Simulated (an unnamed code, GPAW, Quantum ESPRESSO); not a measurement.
# Bands by layer and vacuum level of monolayer VO2, part 5 of 7

How far below the vacuum do the levels of monolayer VO2 lie, and where along the normal do they sit?

unnamed code, Quantum ESPRESSO 7.5 and GPAW 26.7.0; DFT, PBEsol+U, plane-wave PAW, default files, scalar-relativistic (the session's first sound run).

So far, gap on the k-mesh (eV): step 3 (relaxation, PBEsol+U) 0.990; step 4 (layer-resolved bands, DOS and potential, PBEsol+U) 0.985; step 5 (the same cell in Quantum ESPRESSO) 0.935.

## (7) Projected DOS and spectra

Level of this step: DFT, PBEsol+U, plane waves, ultrasoft GBRV pseudopotentials, scalar-relativistic (Quantum ESPRESSO).

projwfc.x splits the states by atom and shell, which the spectra need, since each shell has its own cross section.

Input file projwfc.in:

```
&projwfc
  prefix = 'pes'
  outdir = './tmp'
  filpdos = 'pes'
  ngauss = 0
  degauss = 0.00882
  DeltaE = 0.05
  Emin = -32.97
  Emax = 9.03
/
```

On the command line:

```sh
$ OMP_NUM_THREADS=1 mpirun -n 4 projwfc.x -in projwfc.in > projwfc.out
```

What it wrote:

```text
[banner, memory and clock lines left out]
Program PROJWFC v.7.5 starts

          URL

     ./tmp/pes.save/

     IMPORTANT: XC functional enforced from input :
     Exchange-correlation= PBESOL
                           (   1   4  10   8   0   0   0)
     Any further DFT definition will be discarded
     Please, verify this is what you really want

     Check: negative core charge=   -0.000002

     negative rho (up, down):  5.619E-04 2.108E-03

     Gaussian broadening (read from input): ngauss,degauss=   0    0.008820

     Calling projwave ....
     one sub-group per band group will be used

     linear algebra parallelized on   4 procs

  Problem Sizes
  natomwfc =           18
  nx       =            9
  nbnd     =           21
  nkstot   =          104
  npwx     =          956
  nkb      =           44

     Atomic states used for projection
     (read from pseudopotential files):

     state #   1: atom   1 (O  ), wfc  1 (l=0 m= 1)
     state #   2: atom   1 (O  ), wfc  2 (l=1 m= 1)
     state #   3: atom   1 (O  ), wfc  2 (l=1 m= 2)
     state #   4: atom   1 (O  ), wfc  2 (l=1 m= 3)
     state #   5: atom   2 (V  ), wfc  1 (l=0 m= 1)
     state #   6: atom   2 (V  ), wfc  2 (l=1 m= 1)
     state #   7: atom   2 (V  ), wfc  2 (l=1 m= 2)
     state #   8: atom   2 (V  ), wfc  2 (l=1 m= 3)
     state #   9: atom   2 (V  ), wfc  3 (l=0 m= 1)
     state #  10: atom   2 (V  ), wfc  4 (l=2 m= 1)
     state #  11: atom   2 (V  ), wfc  4 (l=2 m= 2)
     state #  12: atom   2 (V  ), wfc  4 (l=2 m= 3)
     state #  13: atom   2 (V  ), wfc  4 (l=2 m= 4)
     state #  14: atom   2 (V  ), wfc  4 (l=2 m= 5)
     state #  15: atom   3 (O  ), wfc  1 (l=0 m= 1)
     state #  16: atom   3 (O  ), wfc  2 (l=1 m= 1)
     state #  17: atom   3 (O  ), wfc  2 (l=1 m= 2)
     state #  18: atom   3 (O  ), wfc  2 (l=1 m= 3)

 k =   0.0000000000  0.0000000000  0.0000000000
==== e(   1) =   -68.89531 eV ====
     psi = 0.970*[#   5]+0.017*[#   9]+0.004*[#   2]+0.004*[#  16]+0.001*[#   1]
          +0.001*[#  15]+0.001*[#  10]
    |psi|^2 = 1.000
==== e(   2) =   -42.94021 eV ====
     psi = 0.500*[#   6]+0.356*[#   7]+0.133*[#   8]+0.003*[#   1]+0.003*[#  15]
          +0.002*[#   3]+0.002*[#  17]
    |psi|^2 = 1.000
==== e(   3) =   -42.60274 eV ====
     psi = 0.726*[#   8]+0.271*[#   7]+0.001*[#   4]+0.001*[#  18]
    |psi|^2 = 1.000
==== e(   4) =   -42.58557 eV ====
     psi = 0.491*[#   6]+0.367*[#   7]+0.137*[#   8]+0.001*[#   1]+0.001*[#  15]

    |psi|^2 = 1.000
==== e(   5) =   -22.10424 eV ====
     psi = 0.323*[#   9]+0.308*[#   1]+0.308*[#  15]+0.019*[#   5]+0.017*[#  10]
          +0.011*[#   2]+0.011*[#  16]+0.001*[#  11]
    |psi|^2 = 0.999
==== e(   6) =   -19.99671 eV ====
     psi = 0.492*[#   1]+0.492*[#  15]+0.009*[#   6]
    |psi|^2 = 0.995
==== e(   7) =    -8.78781 eV ====
     psi = 0.218*[#  14]+0.162*[#  10]+0.126*[#   3]+0.126*[#  17]+0.080*[#   2]
          +0.080*[#  16]+0.058*[#  13]+0.047*[#   4]+0.047*[#  18]+0.028*[#  11]
          +0.010*[#  12]+0.007*[#   1]+0.007*[#  15]+0.001*[#   5]
    |psi|^2 = 0.998
==== e(   8) =    -8.43971 eV ====
     psi = 0.218*[#  10]+0.194*[#   2]+0.194*[#  16]+0.070*[#  14]+0.066*[#   3]
          +0.066*[#  17]+0.057*[#  11]+0.025*[#   4]+0.025*[#  18]+0.021*[#  12]
          +0.019*[#  13]+0.017*[#   1]+0.017*[#  15]+0.004*[#   9]+0.004*[#   5]

    |psi|^2 = 0.997
==== e(   9) =    -8.40955 eV ====
     psi = 0.299*[#  13]+0.205*[#   4]+0.205*[#  18]+0.079*[#  14]+0.077*[#   3]
          +0.077*[#  17]+0.041*[#  12]+0.015*[#  11]
    |psi|^2 = 0.998
==== e(  10) =    -5.00064 eV ====
     psi = 0.487*[#   2]+0.487*[#  16]+0.002*[#   3]+0.002*[#  17]
    |psi|^2 = 0.980
==== e(  11) =    -4.64454 eV ====
     psi = 0.361*[#   4]+0.361*[#  18]+0.134*[#   3]+0.134*[#  17]+0.002*[#   8]

    |psi|^2 = 0.993
==== e(  12) =    -4.57591 eV ====
     psi = 0.358*[#   3]+0.358*[#  17]+0.133*[#   4]+0.133*[#  18]+0.004*[#   7]
          +0.003*[#   2]+0.003*[#  16]+0.002*[#   8]
    |psi|^2 = 0.993
==== e(  13) =    -4.32620 eV ====
     psi = 0.427*[#  11]+0.214*[#  14]+0.159*[#  12]+0.056*[#  13]+0.044*[#   2]
          +0.044*[#  16]+0.031*[#  10]+0.005*[#   9]+0.005*[#   3]+0.005*[#  17]
          +0.002*[#   4]+0.002*[#  18]+0.002*[#   1]+0.002*[#  15]
    |psi|^2 = 0.997
==== e(  14) =    -2.55958 eV ====
     psi = 0.561*[#  12]+0.209*[#  11]+0.172*[#  13]+0.045*[#  14]+0.004*[#   4]
          +0.004*[#  18]+0.002*[#   3]+0.002*[#  17]
    |psi|^2 = 0.999
==== e(  15) =    -1.32127 eV ====
     psi = 0.537*[#  10]+0.145*[#   2]+0.145*[#  16]+0.048*[#  11]+0.039*[#  14]
          +0.018*[#  12]+0.015*[#   9]+0.010*[#  13]+0.004*[#   1]+0.004*[#  15]
          +0.001*[#   5]
    |psi|^2 = 0.966
==== e(  16) =     1.39837 eV ====
     psi = 0.316*[#  13]+0.153*[#   4]+0.153*[#  18]+0.125*[#  12]+0.083*[#  14]
          +0.057*[#   3]+0.057*[#  17]+0.047*[#  11]
    |psi|^2 = 0.990
[...]
psi = 0.238*[#  14]+0.162*[#   3]+0.162*[#  17]+0.156*[#  11]+0.063*[#  13]
          +0.060*[#   4]+0.060*[#  18]+0.058*[#  12]+0.022*[#   9]+0.004*[#   1]
          +0.004*[#  15]
[...]
psi = 0.275*[#   9]+0.065*[#   1]+0.065*[#  15]+0.005*[#  11]+0.004*[#   2]
          +0.004*[#  16]+0.004*[#  14]+0.002*[#  12]+0.002*[#   3]+0.002*[#  17]
          +0.002*[#   5]
[...]
psi = 0.145*[#   9]+0.036*[#   1]+0.036*[#  15]+0.003*[#   2]+0.003*[#  16]
          +0.002*[#  11]+0.002*[#  14]
[...]
psi = 0.002*[#   2]+0.002*[#  16]
[...]
k =   0.0000000000  0.1124259123  0.0000000000
[...]
+0.002*[#  15]+0.001*[#  10]
[...]
+0.002*[#   3]+0.002*[#  17]
[...]
+0.001*[#  18]
[...]
+0.011*[#   2]+0.011*[#  16]+0.002*[#   8]+0.001*[#  11]
[...]
+0.105*[#  17]+0.105*[#  10]+0.056*[#   2]+0.056*[#  16]+0.030*[#  11]
          +0.018*[#  12]+0.005*[#   1]+0.005*[#  15]
[...]
+0.068*[#  16]+0.068*[#  14]+0.060*[#   3]+0.060*[#  17]+0.027*[#  12]
          +0.006*[#   1]+0.006*[#  15]+0.006*[#  11]+0.001*[#   5]
[...]
+0.102*[#  14]+0.075*[#  11]+0.016*[#   1]+0.016*[#  15]+0.008*[#  13]
          +0.003*[#   5]+0.003*[#   9]+0.003*[#  12]+0.002*[#   4]+0.002*[#  18]

[...]
+0.049*[#  17]+0.037*[#  14]+0.028*[#   2]+0.028*[#  16]+0.016*[#  13]
          +0.016*[#   9]+0.014*[#  10]+0.006*[#   1]+0.006*[#  15]+0.002*[#   5]
          +0.001*[#   8]
[...]
psi = 0.002*[#   4]+0.002*[#  18]
[...]
k =   0.1000000000 -0.0513768990  0.0000000000
[...]
psi = 0.582*[#   8]+0.380*[#   7]+0.032*[#   6]+0.001*[#   9]
[...]
psi = 0.003*[#  14]+0.001*[#  13]
[...]
psi = 0.002*[#   2]+0.002*[#  14]+0.002*[#  16]
[...]
k =   0.1000000000  0.0610490132  0.0000000000
[...]
psi = 0.726*[#   8]+0.270*[#   7]+0.001*[#   4]+0.001*[#  18]
[...]
psi = 0.003*[#  14]
[...]
psi = 0.002*[#   2]+0.002*[#  16]+0.002*[#  14]+0.001*[#   9]
[...]
k =   0.1000000000  0.1734749255  0.0000000000
[...]
psi = 0.003*[#  13]+0.001*[#  14]+0.001*[#   2]+0.001*[#  16]
[...]
psi = 0.003*[#  13]+0.002*[#   2]+0.002*[#  16]
[...]
k =   0.1000000000  0.2859008378  0.0000000000
[...]
psi = 0.004*[#  13]+0.001*[#   2]+0.001*[#  16]
[...]
psi = 0.002*[#  13]+0.001*[#   2]+0.001*[#  16]
[...]
k =   0.1000000000  0.3983267501  0.0000000000
[...]
psi = 0.001*[#  12]
[...]
k =   0.1000000000 -0.6135064604  0.0000000000
[...]
psi = 0.030*[#   9]+0.003*[#  12]
[...]
psi = 0.051*[#   9]+0.003*[#   4]+0.003*[#  18]+0.001*[#   5]
[...]
psi = 0.005*[#   9]+0.002*[#  12]
[...]
k =   0.1000000000 -0.5010805481  0.0000000000
[...]
k =   0.1000000000 -0.3886546358  0.0000000000
[...]
psi = 0.002*[#  12]+0.001*[#  13]
[...]
k =   0.1000000000 -0.2762287236  0.0000000000
[...]
psi = 0.005*[#  13]+0.001*[#  12]
[...]
psi = 0.003*[#  13]+0.001*[#  12]+0.001*[#   2]+0.001*[#  16]
[...]
k =   0.1000000000 -0.1638028113  0.0000000000
[...]
psi = 0.720*[#   8]+0.268*[#   7]+0.004*[#   9]
[...]
psi = 0.005*[#  13]+0.001*[#  14]
[...]
psi = 0.004*[#  13]+0.002*[#   2]+0.002*[#  16]
[...]
k =   0.2000000000 -0.1027537981  0.0000000000
[...]
psi = 0.004*[#  14]+0.002*[#  13]+0.001*[#   2]+0.001*[#  16]
[...]
psi = 0.003*[#  14]+0.001*[#   2]+0.001*[#  16]+0.001*[#  13]
[...]
k =   0.2000000000  0.0096721142  0.0000000000
[...]
k =   0.2000000000  0.1220980265  0.0000000000
[...]
psi = 0.724*[#   8]+0.270*[#   7]+0.002*[#   4]+0.002*[#  18]
[...]
psi = 0.003*[#  14]+0.001*[#   2]+0.001*[#  16]
[...]
psi = 0.002*[#  14]+0.002*[#   9]+0.002*[#   2]+0.002*[#  16]
[...]
k =   0.2000000000  0.2345239388  0.0000000000
[...]
psi = 0.002*[#  13]+0.002*[#  14]+0.001*[#   2]+0.001*[#  16]
[...]
psi = 0.001*[#  13]+0.001*[#   2]+0.001*[#  16]
[...]
k =   0.2000000000  0.3469498510  0.0000000000
[...]
psi = 0.699*[#   6]+0.293*[#   7]+0.002*[#   1]+0.002*[#  15]
[...]
+0
[... cut ...]
]+0.003*[#  18]+0.003*[#   1]
[...]
psi = 0.004*[#  12]+0.001*[#   9]
[...]
psi = 0.019*[#   9]+0.002*[#  11]+0.002*[#   3]+0.002*[#  17]
[...]
k =   0.3000000000 -0.4914084339  0.0000000000
[...]
+0.008*[#   7]+0.003*[#   8]+0.001*[#   1]+0.001*[#  15]
[...]
+0.024*[#  15]+0.017*[#  13]+0.015*[#  10]+0.002*[#   9]
[...]
psi = 0.004*[#  12]+0.001*[#  11]
[...]
psi = 0.048*[#   9]+0.002*[#   4]+0.002*[#  18]+0.002*[#   5]
[...]
k =   0.3000000000 -0.3789825216  0.0000000000
[...]
+0.004*[#  18]+0.001*[#  14]
[...]
+0.001*[#  16]+0.001*[#  13]
[...]
+0.001*[#   3]+0.001*[#  17]
[...]
+0.005*[#  17]+0.001*[#   1]+0.001*[#  15]
[...]
+0.017*[#  10]
[...]
+0.002*[#   1]+0.002*[#  15]+0.001*[#   4]+0.001*[#  18]
[...]
+0.010*[#   4]+0.010*[#  18]+0.007*[#  10]
[...]
+0.018*[#  16]+0.014*[#   1]+0.014*[#  15]
[...]
+0.002*[#   5]+0.002*[#  15]+0.001*[#   3]+0.001*[#  17]
[...]
+0.002*[#  17]+0.001*[#   1]+0.002*[#   5]+0.001*[#  15]
[...]
+0.002*[#  15]+0.002*[#   3]+0.002*[#  17]
[...]
psi = 0.001*[#  12]
[...]
k =   0.3000000000 -0.2665566094  0.0000000000
[...]
+0.001*[#  15]
[...]
+0.001*[#  16]
[...]
+0.001*[#   3]+0.001*[#  17]
[...]
+0.003*[#  10]+0.002*[#   3]+0.002*[#  17]
[...]
+0.002*[#  16]
[...]
+0.003*[#   7]+0.001*[#   6]
[...]
+0.002*[#   8]+0.001*[#   6]
[...]
+0.002*[#   7]+0.001*[#   6]
[...]
+0.017*[#  12]+0.005*[#   1]+0.005*[#  15]+0.002*[#   7]
[...]
+0.079*[#  17]+0.012*[#  14]+0.004*[#  13]+0.002*[#   1]+0.002*[#   6]
          +0.002*[#  15]
[...]
+0.057*[#  16]+0.023*[#   3]+0.023*[#  17]+0.015*[#  13]+0.015*[#   9]
          +0.010*[#   4]+0.010*[#  18]+0.005*[#   1]+0.005*[#  15]
[...]
psi = 0.457*[#  13]+0.216*[#  12]+0.169*[#  10]+0.027*[#   2]+0.027*[#  16]
          +0.021*[#   4]+0.021*[#  18]+0.019*[#   3]+0.019*[#  17]+0.009*[#  14]
          +0.002*[#  11]
[...]
psi = 0.407*[#  10]+0.403*[#  14]+0.066*[#  13]+0.052*[#  11]+0.017*[#  12]
          +0.015*[#   3]+0.015*[#  17]+0.006*[#   2]+0.006*[#  16]+0.003*[#   4]
          +0.003*[#  18]
[...]
psi = 0.187*[#  11]+0.175*[#  13]+0.160*[#  14]+0.153*[#  12]+0.056*[#   2]
          +0.056*[#  16]+0.038*[#   1]+0.038*[#  15]+0.036*[#   3]+0.036*[#  17]
          +0.030*[#  10]+0.005*[#   4]+0.005*[#  18]
    |psi|^2 = 0.977
==== e(  17) =     1.79674 eV ====
     psi = 0.275*[#  12]+0.227*[#  11]+0.122*[#   4]+0.122*[#  18]+0.072*[#  13]
          +0.045*[#  14]+0.037*[#   3]+0.037*[#  17]+0.014*[#  10]+0.009*[#   2]
          +0.009*[#  16]+0.005*[#   1]+0.005*[#  15]
    |psi|^2 = 0.978
==== e(  18) =     5.92594 eV ====
     psi = 0.176*[#   9]+0.009*[#   1]+0.009*[#  15]+0.005*[#   4]+0.005*[#  18]
          +0.004*[#   3]+0.004*[#  17]+0.002*[#   5]+0.002*[#  11]
    |psi|^2 = 0.216
==== e(  19) =     6.09541 eV ====
     psi = 0.011*[#   9]+0.002*[#  13]+0.002*[#  14]+0.001*[#  12]
    |psi|^2 = 0.021
==== e(  20) =     6.76352 eV ====
     psi = 0.146*[#   9]+0.007*[#   1]+0.007*[#  15]+0.004*[#   3]+0.004*[#  17]
          +0.004*[#   4]+0.004*[#  18]+0.002*[#   5]
    |psi|^2 = 0.179
==== e(  21) =     7.77823 eV ====

    |psi|^2 = 0.005

 k =   0.4000000000 -0.2055075961  0.0000000000
==== e(   1) =   -67.71803 eV ====
     psi = 0.972*[#   5]+0.006*[#   3]+0.006*[#  17]+0.006*[#   9]+0.002*[#  14]
          +0.001*[#   1]+0.001*[#   2]+0.001*[#   4]+0.001*[#  15]+0.001*[#  16]
          +0.001*[#  18]
    |psi|^2 = 1.000
==== e(   2) =   -42.42026 eV ====
     psi = 0.628*[#   7]+0.239*[#   6]+0.113*[#   8]+0.004*[#   1]+0.004*[#  15]
          +0.002*[#   4]+0.002*[#  18]+0.002*[#   2]+0.002*[#  16]+0.001*[#   3]
          +0.001*[#  17]+0.001*[#   9]
    |psi|^2 = 1.000
==== e(   3) =   -41.52652 eV ====
     psi = 0.738*[#   8]+0.213*[#   7]+0.03
```

Numbers from this step:

| Item | Value |
| --- | --- |
| gap from the DOS mesh | 0.935 eV |
| share of occupied states in no projected shell | 0.0055 of the occupied states in the window |

The DOS has structure finer than the step of the table below, so its rows give means over 1 eV, whole bins alone (the curve runs from -20.4 to 8.30 eV). Peaks (eV: height): total -17.0: 5.17, -4.8: 3.89, -2.7: 4.16, 4.6: 4.14; O 2p -4.8: 2.64, -2.7: 3.30, -1.0: 2.56, 4.6: 1.24; V 3d 1.9: 2.30, 2.7: 3.25, 4.0: 2.31, 4.6: 2.63; O 2s -17.0: 4.68; V 4s -18.5: 0.189, -18.2: 0.237, -17.8: 0.214, 8.2: 0.218.

* holds the states left over by the projection beside any projected weight of its own. The DOS by E, zero at the valence-band maximum; means over each step; values in states/eV/cell:

| E (eV) | total | O 2p | V 3d | O 2s | V 4s | V 4p* |
| --- | --- | --- | --- | --- | --- | --- |
| -19 | 0.0738 | 0.00160 | 0.00121 | 0.0469 | 0.0239 | 1.6e-4 |
| -18 | 0.890 | 0.0186 | 0.0243 | 0.659 | 0.179 | 0.00890 |
| -17 | 3.00 | 0.0246 | 0.227 | 2.66 | 0.0523 | 0.0290 |
| -16 | 0.0378 | 1.4e-5 | 7.9e-4 | 0.0364 | 5.6e-6 | 3.4e-4 |
| -15 | 0 | 0 | 0 | 0 | 0 | 0 |
| -14 | 0 | 0 | 0 | 0 | 0 | 0 |
| -13 | 0 | 0 | 0 | 0 | 0 | 0 |
| -12 | 0 | 0 | 0 | 0 | 0 | 0 |
| -11 | 0 | 0 | 0 | 0 | 0 | 0 |
| -10 | 0 | 0 | 0 | 0 | 0 | 0 |
| -9 | 0 | 0 | 0 | 0 | 0 | 0 |
| -8 | 0 | 0 | 0 | 0 | 0 | 0 |
| -7 | 9.6e-5 | 5.3e-5 | 3.7e-5 | 0 | 5.3e-6 | 0 |
| -6 | 0.307 | 0.185 | 0.102 | 0.00473 | 0.0137 | 0.00194 |
| -5 | 2.78 | 1.87 | 0.797 | 0.0363 | 0.0517 | 0.0263 |
| -4 | 2.75 | 2.05 | 0.566 | 0.0575 | 0.0476 | 0.0309 |
| -3 | 2.69 | 2.06 | 0.517 | 0.0393 | 0.0359 | 0.0339 |
| -2 | 1.97 | 1.67 | 0.241 | 0.0201 | 0.00755 | 0.0238 |
| -1 | 1.90 | 1.52 | 0.354 | 0.00637 | 0.00408 | 0.0162 |
| 0 | 0.611 | 0.251 | 0.344 | 0.00457 | 0.00481 | 0.00682 |
| 1 | 0.243 | 0.0334 | 0.203 | 0.00224 | 0.00148 | 0.00273 |
| 2 | 2.34 | 0.410 | 1.87 | 0.0100 | 0.0155 | 0.0332 |
| 3 | 1.63 | 0.186 | 1.41 | 0.00524 | 0.00931 | 0.0149 |
| 4 | 2.34 | 0.528 | 1.66 | 0.0894 | 0.0113 | 0.0475 |
| 5 | 2.38 | 0.736 | 1.51 | 0.0766 | 0.00931 | 0.0506 |
| 6 | 0.0868 | 0.0293 | 0.0474 | 0.00142 | 0.00288 | 0.00578 |
| 7 | 0.482 | 0.00708 | 0.00336 | 0.0274 | 0.0730 | 0.371 |

Simulated valence spectra by photon energy, shown to 13 eV, since a deeper line would dwarf them at some energies; the 100 % can be that line's tail at the edge; this run's widths, added to any smearing of the DOS itself: Gaussian 0.2 eV, Lorentzian 0.2 eV plus 0.08 an eV of depth. Intensity against binding energy, zero at the valence-band maximum; values in % of the maximum within 13 eV:

```csv
binding energy (eV),21.2 eV,60 eV,900 eV,1486.7 eV,5414.7 eV
-1.0,2.53,2.71,3.39,3.65,4.14
-0.5,4.51,4.97,5.87,5.96,5.70
0.0,22.8,27.3,32.0,29.8,20.1
0.5,33.2,39.4,45.3,42.0,27.2
1.0,73.7,73.3,64.9,60.3,37.7
1.5,73.1,69.2,57.7,55.4,40.5
2.0,60.3,58.9,53.7,52.5,42.5
2.5,94.4,94.0,91.1,90.8,81.3
3.0,84.2,85.2,85.8,86.2,81.6
3.5,65.7,66.7,68.5,69.8,71.3
4.0,82.9,85.0,90.9,93.9,99.0
4.5,88.9,93.6,100.0,99.9,93.9
5.0,72.1,76.7,82.8,82.6,79.1
5.5,39.6,42.5,47.9,48.8,51.8
6.0,16.3,17.7,21.1,22.1,25.6
6.5,7.46,8.12,10.7,11.8,15.0
7.0,4.18,4.59,6.98,8.17,11.6
7.5,2.77,3.10,5.58,6.91,10.7
8.0,2.00,2.31,4.99,6.46,10.7
8.5,1.53,1.83,4.79,6.43,11.2
9.0,1.21,1.53,4.82,6.68,12.0
9.5,0.989,1.32,5.04,7.14,13.2
10.0,0.823,1.19,5.42,7.83,14.8
10.5,0.697,1.11,5.98,8.76,16.8
11.0,0.598,1.07,6.75,9.99,19.4
11.5,-,1.07,7.77,11.6,22.7
12.0,-,1.11,9.14,13.7,27.0
12.5,-,1.20,11.0,16.6,32.9
```

Spectra as before, but with a recipe of its own (widths, and in some runs the light), which changes peak heights and what is resolved: Gaussian 0.2 eV, Lorentzian 0.2 eV plus 0.08 times the binding energy, unpolarised light, analyser at 90°, emission 60° from the normal, Fermi edge at 300 K; some photon energies differ too.

[end of part 5 of 7]

[Logs are printed without paths, hosts, clocks, repeated set-up lines and the standing remarks that a program may print on its own settings, such as how far it seeks lower states.]

[Hosts, paths, dates, database ids (printed as entryN), source tags and the programs' standing remarks are cut or masked in the printed files.]

[Maps of the electrostatic potential energy from the unnamed code leave out the sawtooth potential of an applied field or a dipole correction, so their vacuum need not be flat; work functions include it.]
